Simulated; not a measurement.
# Sharvin conductance of Ag (Fm-3m)

Aim: how many channels does Ag (Fm-3m) offer at the Fermi level, and how does that depend on direction?

Calculated with an electronic-structure code; plane-wave DFT, PBE, PAW files; ballistic transport by layer matching (Landauer), zero bias.

## Step 1: Starting point

It takes space group Fm-3m (No. 225, cubic). Conventional cell: a = 4.086 Å, b = 4.086 Å, c = 4.086 Å, α = 90.00°, β = 90.00°, γ = 90.00°. Nearest to Ag lie 12 Ag at 2.89 Å.

## Step 2: Ground state

A single point of the primitive cell comes first: the pressure and the density of states show where the cell and the Fermi level stand, and the states by energy give velocity sums over the whole Fermi surface.

File input.yaml:

```yaml
crystal:
  lattice:
    - [0.0, 2.0431, 2.0431]
    - [2.0431, 0.0, 2.0431]
    - [2.0431, 2.0431, 0.0]
  atoms:
    - { symbol: Ag, position: [0.0, 0.0, 0.0] }
hamiltonian:
  xc: pbe
scf:
  occupations: { method: fermi_dirac, width: 0.1 }
kpoints:
  mp_grid: { grid: [17, 17, 17] }
output:
  states_by_energy: { minimum_broadening: 0.025 }
  dos: { projected: false, e_range: [-8, 6], de: 0.05 }
  forces: true
  stress: true
  write_potential: true
  write_density: true
  volumetric_format: npy
  elf: true
```

Command:

```sh
> dft run input.yaml --threads 4 --pin off --max-ram 14336MiB --backend cpu --events-out ev --progress --plain --runs-dir out
```

Numbers of over 12 decimals in the logs are rounded to 6 here.

The program printed:

```text
Engine: dft, aarch64-unknown-linux-gnu
Pseudopotentials: kind: paw
Pseudopotential: Ag, paw, valence charge 19, recommended cutoff 420 eV (normal), Ag.paw
Functional definition: PBE
  parameter kappa = 0.804
  parameter beta = 0.066725
  exchange = pbe_x(kappa = kappa, mu = beta*pi^2/3)
  correlation = pbe_c(beta = beta)
Crystal: 1 atoms, lattice volume = 17.057 Å³
Basis set: ecut = 420 eV, 331 PW (Γ), exchange–correlation on 40×40×40 points (8 copies of the dense FFT grid, shifted against one another)
Bands: 14, of which v1, the nominal top of the filled ones, is band 10 counted from 1 (9 counted from 0)
Symmetry: 48 space group operations
Space group: Fm-3m (ITA 225), of the structure as read, at distance tolerance 2.6e-5 Å
k-points: 165 of 4913
Non-local potential: Ag, projectors of the file, l = 0: 3, l = 1: 2, l = 2: 2, l = 3: 1
PAW form: soft (Blöchl's): semilocal exchange-correlation on the pseudo side does not see the compensation charge
PAW one-centre angular grid: Ag, 590 points (default); XC on 64 Gauss nodes
Initial density: superposition of atomic densities (neutral atoms: chi_scale 0, normalization atom), corrected by the library's trained network
Initial wavefunctions: pseudopotential atomic-orbital guess
Functional: x = pbe(κ = 0.804, μ = 0.219515), c = pbe(β = 0.066725)
SCF iter   1: F=—  HF=-7590.544744 eV  |F-HF|=—  |Δ(HF+E_count)|=         —  Δρ=8.37e-4  dr2=1.69e-5  ethr=1.77e-3  ⟨swp⟩=4.6  Hψ=11475  notcnv=0
preconditioner: auto → none  [metal: Δε(μ)=0.002 eV  Ē_g=16.232 eV  σ=0.100 eV  W_gap=0.01  n_scr=8 (ndim 8)  ℏωp=29.8 eV  f_vac=0.000  D(μ)=0.35/eV (n_scr^D=0)  sad-step TF]
SCF iter   2: F=—  HF=-7590.544945 eV  |F-HF|=—  |Δ(HF+E_count)|=   2.01e-4  Δρ=4.65e-4  dr2=5.53e-6  ethr=8.88e-8  ⟨swp⟩=2.1  Hψ=5240  notcnv=0
SCF iter   3: F=—  HF=-7590.544986 eV  |F-HF|=—  |Δ(HF+E_count)|=   4.10e-5  Δρ=4.46e-5  dr2=2.63e-7  ethr=2.91e-8  ⟨swp⟩=2.0  Hψ=3224  notcnv=0
SCF iter   4: F=—  HF=-7590.544986 eV  |F-HF|=—  |Δ(HF+E_count)|=   1.33e-7  Δρ=4.52e-5  dr2=2.77e-7  ethr=1.39e-9  ⟨swp⟩=2.0  Hψ=3708  notcnv=0
iter 5 did not close the SCF: its close was put off for the readings that it lacked (scf_convergence_deferred on its scf_iter line)
SCF iter   5: F=-7590.544986 eV  HF=-7590.544986 eV  |F-HF|=2.16e-10  |Δ(HF+E_count)|=   7.68e-8  Δρ=7.85e-6  dr2=6.52e-9  ethr=1.39e-9  ⟨swp⟩=2.2  Hψ=3324  notcnv=0
SCF iter   6: F=-7590.544986 eV  HF=-7590.544986 eV  |F-HF|=4.73e-11  |Δ(HF+E_count)|=   2.78e-9  Δρ=5.51e-7  dr2=6.18e-12  ethr=3.43e-11  ⟨swp⟩=4.3  Hψ=11180  notcnv=0
SCF 1 converged in 6 iterations: F = -7590.544986 eV  dr2 = 6.18e-12
  greatest PAW one-centre occupation: 1.000 electrons in one spin orbital (limit 2), on the Ag atom at site 0 (counted from 0), in its partial waves of l = 0
NSCF: frozen V_eff on 8 k-points
SCF converged after 6 iterations
Free energy (F): -7590.544986 eV
Harris-Foulkes:  -7590.544986 eV  (|F-HF|=4.73e-11)
Internal energy: -7590.534001 eV  (E = F + TS)
E sigma→0 (E₀):  -7590.539494 eV
Entropy (-TS):   -0.010984 eV (-10.984 meV/atom)
Fermi energy:    17.443772 eV
--- Per-component energies (eV) ---
  E_band       = -234.203874
  E_kinetic    = 527.552664
  E_local      = -2194.187981  (includes V_loc(G=0)·N_el)
  E_nonlocal   = 79.858390
  E_hartree    = 999.524017
  E_xc         = -185.087104
  E_vxc        = -235.205376  (∫ρ·V_xc dr)
  E_paw        = -3901.871054  (= ΣΔE_a)
  E_vpaw       = -411.269937  (= ΣTr[D̂ρ^β])
  E_aug_tail   = 0.000328  (compensation charges beyond the density's cutoff)
  E_ewald      = -2916.323262
  E_smearing   = -0.010984  (= −TS)
  E_closure    = 0.000000  (closes the sum)
  Σ components = -7590.544986   (vs F -7590.544986, Δ=0.00e0)
--- Forces (eV/Å), atoms counted from 1 ---
  atom   1  Ag    -0.00000000    -0.00000000     0.00000000
  max |Σ_I F_I| component: 8.22e-33 eV/Å
--- Stress (GPa, compression-positive) ---
        4.656706      -0.000000      -0.000000
       -0.000000       4.656706      -0.000000
       -0.000000      -0.000000       4.656706
  P = ⅓ Tr σ = 4.6567 GPa (46.567 kbar)
--- Band table (eV; the first three rows and the last of 165) ---
  k-point 0: bands = [... 6 lower, 12.5701, 12.5701, 13.6080, 13.6080, 33.2417, 36.8202, 36.8202, 36.8202]
  k-point 1: bands = [... 6 lower, 12.6003, 12.6003, 13.5963, 13.5963, 33.2663, 35.9247, 36.8699, 36.8699]
  k-point 2: bands = [... 6 lower, 12.6775, 12.6775, 13.5750, 13.5750, 32.9546, 34.4966, 36.9904, 36.9904]
  k-point 164: bands = [... 6 lower, 12.4250, 13.6259, 14.5902, 22.4304, 23.7337, 24.6639, 25.8270, 39.4060]
```

Wall time 36 s (4 threads of Arm Neoverse V1, shared host); peak memory 0.97 GiB; 2.3 min of CPU time.

Reading the cycles: dr2 is the Hartree energy of the density residual (eV), the measure of convergence; HF is the Harris–Foulkes estimate of the energy, which meets the free energy F at convergence.

This step gave:

```
free energy             : -7590.5450 eV
energy at zero smearing : -7590.5395 eV
Fermi energy            : 17.44 eV
pressure                : 4.657 GPa
```

The density of states has structure finer than the step of the table below, so its rows give means over 0.25 eV, whole bins alone (the curve runs from -8 to 6 eV). Peaks (eV: height): -5.950: 4.15, -4.650: 5.92, -3.800: 3.39, -3.100: 4.88.

Cut short of the highest computed levels, where the bands run out. Density of states against energy, zero at the Fermi level; means over each step:

| energy (eV) | density of states (states/eV a cell) |
| --- | --- |
| -7.75 | 0.0235 |
| -7.50 | 0.0571 |
| -7.25 | 0.0819 |
| -7.00 | 0.108 |
| -6.75 | 0.145 |
| -6.50 | 0.434 |
| -6.25 | 1.94 |
| -6.00 | 3.44 |
| -5.75 | 2.92 |
| -5.50 | 2.08 |
| -5.25 | 2.62 |
| -5.00 | 2.45 |
| -4.75 | 3.78 |
| -4.50 | 3.36 |
| -4.25 | 2.60 |
| -4.00 | 3.08 |
| -3.75 | 3.00 |
| -3.50 | 2.60 |
| -3.25 | 3.09 |
| -3.00 | 3.29 |
| -2.75 | 0.435 |
| -2.50 | 0.217 |
| -2.25 | 0.226 |
| -2.00 | 0.219 |
| -1.75 | 0.219 |
| -1.50 | 0.227 |
| -1.25 | 0.235 |
| -1.00 | 0.237 |
| -0.75 | 0.246 |
| -0.50 | 0.264 |
| -0.25 | 0.269 |
| 0.00 | 0.273 |
| 0.25 | 0.268 |
| 0.50 | 0.266 |
| 0.75 | 0.265 |
| 1.00 | 0.265 |
| 1.25 | 0.266 |
| 1.50 | 0.268 |
| 1.75 | 0.264 |
| 2.00 | 0.252 |
| 2.25 | 0.237 |
| 2.50 | 0.231 |
| 2.75 | 0.217 |
| 3.00 | 0.197 |
| 3.25 | 0.180 |
| 3.50 | 0.169 |
| 3.75 | 0.292 |
| 4.00 | 0.360 |
| 4.25 | 0.303 |
| 4.50 | 0.302 |
| 4.75 | 0.322 |
| 5.00 | 0.312 |
| 5.25 | 0.301 |
| 5.50 | 0.301 |
| 5.75 | 0.297 |

Valence density in the ac plane of the conventional cell at fractional y = 0.000, with atoms of Ag within 0.2 Å of it. It is the smooth field of the valence electrons, not physical close to the nuclei.

Ten even steps from '_' (0 e/Å³) to '@' (19 e/Å³), each cell a mean:
```
%%++..__________________--##
==::____________________..--
..__________________________
____________________________
____________..::..__________
__________::++**==..________
________..==%%@@**::________
__________--##%%++..________
__________..--==::__________
______________..____________
____________________________
::..______________________..
**==..__________________::++
@@**::________________..==%%
```
Columns run along a (4.1 Å), rows up along c (4.1 Å), edges of the conventional cell, whose origin can differ from the input's. Atoms in or near the plane, at fractional coordinates: Ag at (0.00, 0.00), Ag at (0.50, 0.50).

ELF in the ac plane of the conventional cell at fractional y = 0.000, with atoms of Ag within 0.2 Å of it. It is the smooth field of the valence electrons, not physical close to the nuclei.

Ten even steps from '0' (0.16) to '9' (0.82), each cell a mean:
```
97410000000368
65300000000146
32100000000013
00000012100000
00001345420000
00002577641000
00003699752000
00003689741000
00001466530000
00000133210000
21000000000001
54200000000134
76410000000257
97520000000369
```
Columns run along a (4.1 Å), rows up along c (4.1 Å), edges of the conventional cell, whose origin can differ from the input's. Atoms in or near the plane, at fractional coordinates: Ag at (0.00, 0.00), Ag at (0.50, 0.50).

Electrostatic potential energy in the ac plane of the conventional cell at fractional y = 0.000, with atoms of Ag within 0.2 Å of it. With pseudopotentials it is smooth inside the atoms' cores, unlike the true potential.

Ten even steps from '_' (-24 eV) to '@' (20 eV), each cell a mean:
```
____--**@@@@@@@@@@@@%%++..__
..::++##@@@@@@@@@@@@%%**--..
==++##%%@@@@@@@@@@@@@@%%**++
%%%%@@@@%%##****##%%@@@@%%%%
@@@@@@@@##++--::--**%%@@@@@@
@@@@@@%%++::____..--##@@@@@@
@@@@@@%%==..______::**@@@@@@
@@@@@@%%++..______--**@@@@@@
@@@@@@%%**--....::++##@@@@@@
@@@@@@@@%%**++==++##%%@@@@@@
**##%%@@@@%%%%%%%%@@@@%%##**
::--**%%@@@@@@@@@@@@@@##++--
__..--##@@@@@@@@@@@@%%++::__
____::**@@@@@@@@@@@@%%==..__
```
Columns run along a (4.1 Å; values clipped at the 3rd and 97th percentile), rows up along c (4.1 Å), edges of the conventional cell, whose origin can differ from the input's. Atoms in or near the plane, at fractional coordinates: Ag at (0.00, 0.00), Ag at (0.50, 0.50).

The pressure of 4.7 GPa shows that this functional would expand the cell, by an amount that the stiffness sets; the lattice is kept as given.

## Step 3: Current along the normal of (100)

The cell is set up so that its first two vectors span the (100) plane. A perfect crystal passes every channel, so the count of right-moving states at the Fermi level is the result. The mesh across the current, 28×28, is finer than the density's, because channels open and close sharply across the zone. Energies from -0.27 to 0.27 eV in steps of 0.036 eV cover the slope of the Fermi function at 300 K, so the program can form a conductance.

System of this step: Ag. The structure is cubic, space group Fm-3m (No. 225). The conventional cell has a = 4.086 Å, b = 4.086 Å, c = 4.086 Å, α = 90.00°, β = 90.00°, γ = 90.00°. Ag has 12 Ag at 2.89 Å nearest. built on the (1 0 0) plane.

File input.yaml:

```yaml
crystal:
  lattice:
    - [2.8893797293, 0.0, 0.0]
    - [0.0, 2.8893797293, 0.0]
    - [0.0, 0.0, 4.0862]
  atoms:
    - { symbol: Ag, position: [0.0, 0.0, 0.0] }
    - { symbol: Ag, position: [0.5, 0.5, 0.5] }
hamiltonian:
  xc: pbe
scf:
  occupations: { method: fermi_dirac, width: 0.1 }
kpoints:
  mp_grid: { grid: [14, 14, 10] }
output:
  transmission:
    leads: [[0, 0]]
    kmesh: [28, 28]
    e_range: [-0.27, 0.27]
    de: 0.036
```

The program printed:

```text
[...]
Crystal: 2 atoms, lattice volume = 34.114 Å³
Basis set: ecut = 420 eV, 673 PW (Γ)
Bands: 23, of which v1, the nominal top of the filled ones, is band 19 counted from 1 (18 counted from 0)
Symmetry: 32 space group operations
[...]
k-points: 216 of 1960
[...]
SCF iter   1: F=—  HF=-15181.093657 eV  |F-HF|=—  |Δ(HF+E_count)|=         —  Δρ=8.57e-4  dr2=3.36e-5  ethr=1.77e-3  ⟨swp⟩=4.6  Hψ=18112  notcnv=0
[...]
SCF iter   6: F=-15181.094465 eV  HF=-15181.094465 eV  |F-HF|=3.27e-11  |Δ(HF+E_count)|=  9.70e-10  Δρ=7.44e-7  dr2=1.90e-10  ethr=5.95e-12  ⟨swp⟩=1.1  Hψ=12341  notcnv=0
SCF 1 converged in 6 iterations: F = -15181.094465 eV  dr2 = 1.90e-10
[...]
transmission: 72 of 720 steps passed
transmission: 144 of 720 steps passed
[...]
transmission: 720 of 720 steps passed
SCF converged after 6 iterations
Free energy (F): -15181.094465 eV
[...]
Internal energy: -15181.077372 eV  (E = F + TS)
E sigma→0 (E₀):  -15181.085918 eV
Entropy (-TS):   -0.017093 eV (-8.546 meV/atom)
Fermi energy:    17.377834 eV
[...]
--- Band table (eV; the first three rows and the last of 216) ---
  k-point 0: bands = [... 15 lower, 13.6098, 14.3759, 14.6163, 14.6163, 18.9513, 24.0979, 28.0043, 28.0043]
  k-point 1: bands = [... 15 lower, 13.6276, 14.3561, 14.5484, 14.5484, 18.2981, 24.9093, 28.1916, 28.1916]
  k-point 2: bands = [... 15 lower, 13.6793, 14.2988, 14.3588, 14.3588, 16.9797, 26.6990, 28.7360, 28.7360]
  k-point 215: bands = [... 15 lower, 13.6157, 14.6186, 14.6186, 23.3124, 23.3124, 23.3124, 23.3124, 24.3432]
--- Transmission ---
  basis      : 69 plane waves across, 6 finite elements along
  points     : 120, standing for a mesh of 28 x 28
  filling    : by the input's occupations and mesh, since the crystals that have channels conduct as metals do. If one of these is a semiconductor, that mesh has misplaced its level
  energies   : 16 from -0.270000 to 0.270000 eV about the Fermi level, 0.036000 eV apart; the leads are filled to 0.000000 eV, and channels, transmission and decay are at 0.018000 eV
  crystal 0  : Ag2, at the sites [0, 0], period 4.0862 Å: whole cells are its period
    offset         : up to 0.0000 Å between an atom of the period and one for which it stands
    filled         : 29.3 meV under the level at which it is neutral
    channels       : 9.298469e-1 a spin
    conductance    : 8.5648e14 S/m² at 300 K; may be off by some 0.0 % by where its bands' edges are placed, 3.3 % from the k-mesh, 0.4 % from the distance to neutral
    slowest decay  : 0.1312 /Å at (0.4643, 0.3571)
```

Elapsed: 26 s, on 4 threads; peak memory 0.39 GiB; 98 s of CPU time.

This step gave:

* free energy: -15181.0945 eV
* energy at zero smearing: -15181.0859 eV
* Fermi energy: 17.38 eV
* cell area: 8.349 Å²
* ballistic conductance of the lead: 8.56e14 S/m²
* estimated errors of the lead's conductance: 0, 3.3, 0.4 % (band edges, k-mesh, distance from neutral)
* lead conductance per cell: 0.9229 G₀

Per spin. Open channels, zone mean, lead against energy, zero at the Fermi level:

```
energy (eV)  open channels, zone mean, lead
     -0.270                           0.899
     -0.234                           0.899
     -0.198                           0.899
     -0.162                           0.899
     -0.126                           0.909
     -0.090                           0.899
     -0.054                           0.920
     -0.018                           0.920
      0.018                           0.930
      0.054                           0.930
      0.090                           0.930
      0.126                           0.930
      0.162                           0.935
      0.198                           0.945
      0.234                           0.966
      0.270                           0.935
```

Open channels over k1 and k2. At -0.0180 eV from the Fermi level (the log's summary may quote the solved energy on the other side of it).

Ten even steps from '_' (0.00) to '@' (2.00), each cell a mean:
```
______....++++++++++++++++++++++++++++++++++++++....____
____::++++++++++++++++++++++++++++++++++++++++++++++::__
____++++++++++++++++++++++++++++++++++++++++++++++++++__
__======================================================
__++++++++++++++++++++++++++++++++++++++++++++++++++++++
__++++++++++++++++++++++++++++++++++++++++++++++++++++++
##++++++++++++++++++++++++++++++++++++++++++++++++++++++
@@++++++++++++++++++++++++++++++++++++++++++++++++++++++
**======================================================
__++++++++++++++++++++++++++++++++++++++++++++++++++++++
__++++++++++++++++++++++++++++++++++++++++++++++++++++++
__++++++++++++++++++++++++++++++++++++++++++++++++++++++
========================================================
@@++++++++++++++++++++++++++++++++++++++++++++++++++++++
@@++++++++++++++++++++++++++++++++++++++++++++++++++++++
__======================================================
__++++++++++++++++++++++++++++++++++++++++++++++++++++++
__======================================================
____==================================================__
____--==============================================--__
______::::======================================::::____
__________........%%%%%%..........%%%%%%........________
```
Columns: k1 (b1) from -0.5 to 0.464; rows upwards: k2 (b2) from -0.5 to 0.464.

K parallel (0, 0); listed up to 1.5 Å⁻¹. Table of Im kz of the slowest decaying states by energy, zero at the Fermi level:

```
energy (eV)  decay 1 (Å⁻¹)  decay 2 (Å⁻¹)  decay 3 (Å⁻¹)  decay 4 (Å⁻¹)
     -0.270          0.694           1.07           1.14           1.25
     -0.234          0.697           1.07           1.14           1.25
     -0.198          0.699           1.08           1.15           1.26
     -0.162          0.702           1.08           1.16           1.26
     -0.126          0.704           1.08           1.17           1.26
     -0.090          0.706           1.08           1.18           1.27
     -0.054          0.709           1.08           1.18           1.27
     -0.018          0.711           1.08           1.19           1.28
      0.018          0.713           1.09           1.20           1.28
      0.054          0.715           1.09           1.21           1.28
      0.090          0.717           1.09           1.22           1.29
      0.126          0.719           1.09           1.24           1.29
      0.162          0.721           1.09           1.25           1.29
      0.198          0.723           1.09           1.26           1.30
      0.234          0.724           1.10           1.28           1.30
      0.270          0.726           1.10           1.30           1.32
```

The program's largest error estimate for it is 3.3 %, from the k-mesh.

By hand: G/A = G0 N/A = 7.748×10⁻⁵ S × 0.9229 / 8.349×10⁻²⁰ m² = 0.856×10¹⁵ S/m², with N the thermal mean of the channels per spin.

(Part 1 of 3 ends here.)

[Logs are printed without paths, hosts, clocks, repeated set-up lines and the standing remarks that a program may print on its own settings, such as how far it seeks lower states.]

[Hosts, paths, dates, database ids (printed as entryN), source tags and the programs' standing remarks are cut or masked in the printed files.]
